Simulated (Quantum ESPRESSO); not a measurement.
## SiC (Moissanite): modes at Γ and the response to a field

Which modes does SiC (Moissanite) have at the zone centre?

Method: DFT LDA, scalar-relativistic, plane waves, PseudoDojo norm-conserving pseudopotentials, in Quantum ESPRESSO 7.5.

Most raw output is cut from this account.

### Step 1. Set-up

Symmetry: P6_3mc, No. 186, hexagonal system. The conventional cell has a = 3.076 Å, b = 3.076 Å, c = 5.048 Å, α = 90.00°, β = 90.00°, γ = 120.00°. Nearest to Si lie 4 C at 1.87 to 1.94 Å. Nearest to C lie 4 Si at 1.87 to 1.94 Å. Farther neighbours are not listed.

Structure file:

```cif
data_structure
_symmetry_space_group_name_H-M 'P6_3mc'
_symmetry_Int_Tables_number 186
_cell_length_a 3.0760
_cell_length_b 3.0760
_cell_length_c 5.0480
_cell_angle_alpha 90.000
_cell_angle_beta 90.000
_cell_angle_gamma 120.000
_cell_volume 41.36
loop_
_atom_site_label
_atom_site_type_symbol
_atom_site_symmetry_multiplicity
_atom_site_Wyckoff_symbol
_atom_site_fract_x
_atom_site_fract_y
_atom_site_fract_z
_atom_site_occupancy
Si1 Si 2 b 0.33333 0.66667 0.00000 1
C1 C 2 b 0.33333 0.66667 0.38500 1
```

### Step 2. A first look

Before anything dear is run, a loose run with smearing shows whether this is a metal and how far the cell is from rest.

The input, probe.in:

```
&CONTROL
  calculation = 'scf'
  prefix      = 'x'
  outdir      = './tmp'
  pseudo_dir  = './pseudo'
  tprnfor     = .true.
  tstress     = .true.
  verbosity   = 'high'
/
&SYSTEM
  ibrav       = 4
  celldm(1)   = 5.81279756
  celldm(3)   = 1.64109233
  nat         = 4
  ntyp        = 2
  ecutwfc     = 90.0
  occupations = 'smearing'
  smearing    = 'gaussian'
  degauss     = 0.01
/
&ELECTRONS
  conv_thr         = 1.0d-07
  mixing_beta      = 0.7
  electron_maxstep = 100
/
ATOMIC_SPECIES
 Si     28.0850  Si.upf
 C      12.0110  C.upf
ATOMIC_POSITIONS crystal
 Si     0.333333330   0.666666670   0.000000000
 Si     0.666666670   0.333333330   0.500000000
 C      0.333333330   0.666666670   0.385000000
 C      0.666666670   0.333333330   0.885000000
K_POINTS automatic
 6 6 4 0 0 0
```

On the command line:

```bash
$ OMP_NUM_THREADS=1 mpirun -n 4 pw.x -nk 4 -in probe.in > probe.out
```

It took 4.9 s on 4 MPI ranks of Arm Neoverse V1, shared host.

Read from the output:

* volume per atom: 10.34 Å³
* pressure: -4.474 GPa
* gap on the k-mesh: 2.223 eV

A gap of 2.2 eV opens on this mesh, so the crystal is taken as an insulator; the start stands at -4.5 GPa.

### Step 3. Relaxing the cell and atoms

The relaxation runs at a cutoff a fifth above that of the response, since stress converges more slowly with the basis than frequencies do. Forces and stress are brought to rest with tight thresholds.

The input, relax.in:

```
&CONTROL
  calculation   = 'vc-relax'
  prefix        = 'x'
  outdir        = './tmp'
  pseudo_dir    = './pseudo'
  tprnfor       = .true.
  tstress       = .true.
  forc_conv_thr = 2.0d-05
  etot_conv_thr = 1.0d-07
  nstep         = 40
/
&SYSTEM
  ibrav       = 4
  celldm(1)   = 5.81279756
  celldm(3)   = 1.64109233
  nat         = 4
  ntyp        = 2
  ecutwfc     = 108
  occupations = 'fixed'
  nbnd        = 10
/
&ELECTRONS
  conv_thr         = 1.0d-11
  mixing_beta      = 0.7
  electron_maxstep = 100
/
&IONS
/
&CELL
  press_conv_thr = 0.2
/
ATOMIC_SPECIES
 Si     28.0850  Si.upf
 C      12.0110  C.upf
ATOMIC_POSITIONS crystal
 Si     0.333333330   0.666666670   0.000000000
 Si     0.666666670   0.333333330   0.500000000
 C      0.333333330   0.666666670   0.385000000
 C      0.666666670   0.333333330   0.885000000
K_POINTS automatic
 9 9 6 0 0 0
```

On the command line:

```bash
$ OMP_NUM_THREADS=1 mpirun -n 4 pw.x -nk 4 -in relax.in > relax.out
```

Wall time 65 s (4 MPI ranks); 4.3 min of CPU time.

Relaxation path:

```csv
step,energy less that of the first step (eV),largest force (eV/Å),pressure (GPa),volume (Å³)
1,0.0000,0.7300,-4.45,41.36
2,-0.0431,0.2199,0.29,40.43
3,-0.0474,0.0370,0.29,40.43
4,-0.0481,0.0012,0.03,40.48
5,-0.0481,0.0002,0.00,40.49
6,-0.0480,0.0002,0.00,40.49
```

```csv
"conventional cell, symmetrised",before,after,change
a (Å),3.076,3.054,-0.7 %
b (Å),3.076,3.054,-0.7 %
c (Å),5.048,5.012,-0.7 %
volume (Å³/atom),10.34,10.12,-2.1 %
```

The atoms that moved most (Å, as changes of fractional coordinates times the final cell):

```csv
atom,dx,dy,dz,length
C4,0.000,0.000,-0.023,0.023
Si1,0.000,0.000,0.023,0.023
Si2,0.000,0.000,0.023,0.023
C3,0.000,0.000,-0.023,0.023
```

The relaxed structure:

```cif
data_structure
_symmetry_space_group_name_H-M 'P 1'
_symmetry_Int_Tables_number 1
_cell_length_a 3.0540
_cell_length_b 3.0540
_cell_length_c 5.0122
_cell_angle_alpha 90.000
_cell_angle_beta 90.000
_cell_angle_gamma 120.000
_cell_volume 40.49
loop_
_atom_site_label
_atom_site_type_symbol
_atom_site_fract_x
_atom_site_fract_y
_atom_site_fract_z
_atom_site_occupancy
Si1 Si 0.33333 0.66667 0.00460 1
Si2 Si 0.66667 0.33333 0.50460 1
C3 C 0.33333 0.66667 0.38040 1
C4 C 0.66667 0.33333 0.88040 1
```

The last row of the table of steps is pw.x's closing run on a basis chosen anew for the final cell, so its energy can jump.

Read from the output:

| Property | Result |
| --- | --- |
| volume per atom | 10.12 Å³ |
| pressure | -0.003333 GPa |
| gap on the k-mesh | 2.140 eV |

The volume changes by -2.1 % from the cell with which this run began.

### Step 4. Self-consistent run for the response

Perturbation theory inherits every error of the wavefunctions, so the threshold is set near the limit of the arithmetic. With a gap, occupations are fixed, which also allows the response to an electric field.

The input, scf.in:

```
&CONTROL
  calculation = 'scf'
  prefix      = 'x'
  outdir      = './tmp'
  pseudo_dir  = './pseudo'
  tprnfor     = .true.
  tstress     = .true.
/
&SYSTEM
  ibrav       = 4
  celldm(1)   = 5.77124749
  celldm(3)   = 1.64117852
  nat         = 4
  ntyp        = 2
  ecutwfc     = 90.0
  occupations = 'fixed'
  nbnd        = 10
/
&ELECTRONS
  conv_thr         = 1.0d-12
  mixing_beta      = 0.7
  electron_maxstep = 100
/
ATOMIC_SPECIES
 Si     28.0850  Si.upf
 C      12.0110  C.upf
ATOMIC_POSITIONS crystal
 Si     0.333333333   0.666666667   0.004596641
 Si     0.666666667   0.333333333   0.504596641
 C      0.333333333   0.666666667   0.380403359
 C      0.666666667   0.333333333   0.880403359
K_POINTS automatic
 9 9 6 0 0 0
```

On the command line:

```bash
$ OMP_NUM_THREADS=1 mpirun -n 4 pw.x -nk 4 -in scf.in > scf.out
```

Wall time 14 s (4 MPI ranks); 57 s of CPU time.

Numbers from this step:

```yaml
pressure: 6.67e-4 GPa
```

The cell stands at 6.7e-4 GPa, close enough for phonons.

### Step 5. Linear response at Γ

At q = 0 one unit cell holds all displacements; symmetry groups them into irreducible representations that are solved one by one. The response to a field gives ε∞ and the Born charges, which polar modes need.

The input, ph.in:

```
phonons
&INPUTPH
  prefix = 'x'
  outdir = './tmp'
  fildyn = 'g.dyn'
  tr2_ph = 1.0d-18
  epsil  = .true.
/
0.000000000000 0.000000000000 0.000000000000
```

On the command line:

```bash
$ OMP_NUM_THREADS=1 mpirun -n 4 ph.x -nk 4 -in ph.in > ph.out
```

The job ended after 4.4 min (4 MPI ranks).

Read from the output:

| Property | Result |
| --- | --- |
| miss of the charge sum rule | 0.02394 e |
| largest acoustic frequency at the zone centre before the sum rule | -0.92 cm⁻¹ |
| highest optical zone-centre mode (no LO-TO term) | 843.2 cm⁻¹ |
| lowest optical zone-centre mode | 259.0 cm⁻¹ |
| mean high-frequency dielectric constant | 6.990 |
| largest Born charge in size (third of the trace) | 2.757 e |

Born charge (rows field, columns displacement), before the sum rule (e), principal values of the symmetric part by kind of site:

```csv
atom,atoms with these values,low,middle,high,mean
Si1,2,2.68,2.68,2.88,2.75
C3,2,-2.88,-2.69,-2.69,-2.76
```

In full for Si1:

```
2.68 0.00 0.00
0.00 2.68 0.00
0.00 0.00 2.88
```

High-frequency dielectric tensor:

```
6.89 0.00 0.00
0.00 6.89 0.00
0.00 0.00 7.19
```

The acoustic modes at Γ come out as far as 0.9 cm⁻¹ from zero, where they should vanish, a small numerical error; the Born charges miss their sum rule by 0.024 e, which is fair.

### Step 6. Zone-centre analysis

A rigid shift of the crystal must cost nothing, but grids and finite bases break this; the acoustic sum rule is imposed before the matrix is diagonalised again. With Born charges the intensities follow, and the static dielectric tensor.

The input, dynmat.in:

```
&INPUT
  fildyn = 'g.dyn'
  asr    = 'crystal'
  fileig = 'dynmat.eig'
  lperm  = .true.
/
```

On the command line:

```bash
$ dynmat.x -in dynmat.in > dynmat.out
```

Run time: 0.47 s. Hardware: 1 thread.

Numbers from this step:

| Item | Value |
| --- | --- |
| mean static dielectric constant | 10.50 |

Unit eigenvectors of the mass-weighted matrix after the sum rule; no LO-TO term. Modes at Γ, with each element's share of the kinetic energy:

```csv
mode,frequency (cm⁻¹),symmetry,Si %,C %
1,0.0,acoustic,70,30
2,0.0,acoustic,70,30
3,0.0,acoustic,70,30
4,259.0,E2,74,26
5,259.0,E2,74,26
6,599.0,B1,100,0
7,768.4,E2,26,74
8,768.4,E2,26,74
9,771.5,A1,30,70
10,801.6,E1,30,70
11,801.6,E1,30,70
12,843.2,B1,0,100
```

Displacements in mode 5 (259.0 cm⁻¹), the largest set to 1:
```
Si1 -0.60  1.00  0.00
Si2  0.60 -1.00  0.00
C3   0.55 -0.91  0.00
C4  -0.55  0.91  0.00
```

Displacements in mode 12 (843.2 cm⁻¹), the largest set to 1:
```
Si1  0.00  0.00  0.01
Si2  0.00  0.00 -0.01
C3   0.00  0.00  1.00
C4   0.00  0.00 -1.00
```

Degenerate modes summed, no LO-TO term. Infrared lines, with heights relative to the strongest:

```csv
position (cm⁻¹),lines merged,label,"IR intensity, relative"
259,2,E2,0.0
599,1,B1,0.0
768,2,E2,0.0
772,1,A1,58
802,2,E1,100
843,1,B1,0.0
```

Static dielectric tensor (ions relaxed, fixed cell):

```
10.14  0.00  0.00
 0.00 10.14  0.00
 0.00  0.00 11.23
```

The rule moves no optical mode by more than 0.1 cm⁻¹.

### Step 7. Modes along a direction of q (1 0 0)

A longitudinal polar mode sets up a macroscopic field that stiffens it; the term hangs on the direction from which q goes to zero.

The input, dynmat.in:

```
&INPUT
  fildyn = 'g.dyn'
  asr    = 'crystal'
  fileig = 'dynmat.eig'
  q(1)   = 1.0
  q(2)   = 0.0
  q(3)   = 0.0
/
```

On the command line:

```bash
$ dynmat.x -in dynmat.in > dynmat.out
```

Run time: 0.45 s. Hardware: 1 thread.

Numbers from this step:

* highest mode moved by the LO-TO term: 972.4 cm⁻¹

Zone-centre frequencies as printed; negative means imaginary. Modes:

```csv
mode,frequency (cm⁻¹)
1,0
2,0
3,0
4,259
5,259
6,599
7,768.4
8,768.4
9,771.5
10,801.6
11,843.2
12,972.4
```

The field moves one mode, from 802 to 972 cm⁻¹; the others stay.

### Step 8. Modes along a direction of q (0 0 1)

The input, dynmat.in:

```
&INPUT
  fildyn = 'g.dyn'
  asr    = 'crystal'
  fileig = 'dynmat.eig'
  q(1)   = 0.0
  q(2)   = 0.0
  q(3)   = 1.0
/
```

On the command line:

```bash
$ dynmat.x -in dynmat.in > dynmat.out
```

It took 0.45 s on 1 thread.

Read from the output:

* highest mode moved by the LO-TO term: 963.9 cm⁻¹

Zone-centre frequencies as printed; negative means imaginary. Modes:

```csv
mode,frequency (cm⁻¹)
1,0
2,0
3,0
4,259
5,259
6,599
7,768.4
8,768.4
9,801.6
10,801.6
11,843.2
12,963.9
```

The field moves one mode, from 772 to 964 cm⁻¹; the others stay.

### Step 9. The LO-TO splitting (1 1 1)

The input, dynmat.in:

```
&INPUT
  fildyn = 'g.dyn'
  asr    = 'crystal'
  fileig = 'dynmat.eig'
  q(1)   = 1.0
  q(2)   = 1.0
  q(3)   = 1.0
/
```

On the command line:

```bash
$ dynmat.x -in dynmat.in > dynmat.out
```

The job ended after 0.45 s (1 thread).

Read from the output:

```
highest mode moved by the LO-TO term : 969.8 cm⁻¹
```

Zone-centre frequencies as printed; negative means imaginary. Modes:

```csv
mode,frequency (cm⁻¹)
1,0
2,0
3,0
4,259
5,259
6,599
7,768.4
8,768.4
9,781.6
10,801.6
11,843.2
12,969.8
```

The field moves 2 modes; the highest of them now lies at 970 cm⁻¹, where the highest that moved away lay at 802.

### Step 10. Outcome

- space group after relaxation: P6_3mc
- volume per atom: 10.1 Å³
- gap on the k-mesh: 2.14 eV
- highest optical zone-centre mode (no LO-TO term): 843.2 cm⁻¹
- lowest optical zone-centre mode: 259.0 cm⁻¹
- highest mode moved by the LO-TO term: 972.4 cm⁻¹
- mean high-frequency dielectric constant: 6.99
- largest Born charge in size (third of the trace): 2.76 e
- mean static dielectric constant: 10.5
- imaginary optical modes at the zone centre (no q mesh in this session): none

In words: At the LDA level the optical modes of SiC (Moissanite) at the zone centre (no LO-TO term) run from 259 to 843 cm⁻¹. Along the directions run, the highest mode that the macroscopic field moves lies at 972 cm⁻¹. Lattice motion raises the mean dielectric constant from 6.990 to 10.50. Of the 9 optical modes, 4 are Raman active alone, 2 are silent and 3 are both infrared and Raman active. These are harmonic frequencies at zero temperature: anharmonic shifts and linewidths and thermal expansion are left out.

[Host names and launcher messages were left out of these logs when they were recorded.]

[Logs are printed without paths, hosts, clocks, repeated set-up lines and the standing remarks that a program may print on its own settings, such as how far it seeks lower states.]

[Hosts, paths, dates, database ids (printed as entryN), source tags and the programs' standing remarks are cut or masked in the printed files.]
